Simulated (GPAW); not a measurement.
```
B on a Si site (antisite) in SiB6: the B K absorption edge
1.0
     4.13000    4.13000    4.13000
    -4.13000    4.13000   -4.13000
    -4.13000   -4.13000    4.13000
B Si
25 3
Direct
  0.00000 0.00000 0.00000
  0.65097 0.00000 0.15031
  0.65097 0.50066 0.65097
  0.15031 0.00000 0.65097
  0.15031 0.49934 0.15031
  0.34903 0.00000 0.84969
  0.34903 0.49934 0.34903
  0.84969 0.00000 0.34903
  0.84969 0.50066 0.84969
  0.65097 0.15031 0.00000
  0.65097 0.65097 0.50066
  0.15031 0.15031 0.49934
  0.15031 0.65097 0.00000
  0.50066 0.84969 0.84969
  0.49934 0.34903 0.34903
  0.00000 0.84969 0.34903
  0.00000 0.34903 0.84969
  0.34903 0.84969 0.00000
  0.34903 0.34903 0.49934
  0.84969 0.84969 0.50066
  0.84969 0.34903 0.00000
  0.49934 0.15031 0.15031
  0.50066 0.65097 0.65097
  0.00000 0.15031 0.65097
  0.00000 0.65097 0.15031
  0.00000 0.50000 0.50000
  0.50000 0.00000 0.50000
  0.50000 0.50000 0.00000
# method: X-ray absorption from dipole matrix elements to empty bands, plane-wave PAW PBE (and 2 further levels or steps)
# program: GPAW 26.7.0
# settings of one run: absorber element B, edge K, core hole XCH, cutoff 400 eV, 3×3×3 k-mesh, smearing width 0.1 eV, collinear spin, charge keyword -1 e, hole distance 7.153 Å, k mesh spectrum 4×4×4, empty bands 133, core width tabulated 0.0647 eV, starting moments on B, summing to 0.5 μB
# cost: 6 runs, 25 min in all on 4 MPI ranks of Intel Xeon Platinum 8488C (Sapphire Rapids), shared host (the runs of this entry)
# notes: The mesh is coarse (0.27 Å⁻¹ between points), so small maxima may be mesh ripples.
# absorber and edge: B K, atom 7 of the ground-state input (counted from 1)
# surroundings: 1 B at 1.64 Å and 4 B at 1.76 Å (5-fold; 3.0 Å from the defect atom)
# highest intensity below 16 eV: 8.1 eV above the zero, height 1.51
# photon energy of the zero (spin-polarised hole, raw): 186.3 eV (uncertain by a few eV)
```

[Logs are printed without paths, hosts, clocks, repeated set-up lines and the standing remarks that a program may print on its own settings, such as how far it seeks lower states.]

[Hosts, paths, dates, database ids (printed as entryN), source tags and the programs' standing remarks are cut or masked in the printed files.]

[Lists of maxima count a maximum above −3 eV only where it reaches 4 % of the highest in the window and stands out from its surroundings by 2 % of it (1.5 % where it reaches 55 %); shoulders and weaker maxima are passed over, and of the rest the first, up to two pre-edge ones and the few strongest are named.]
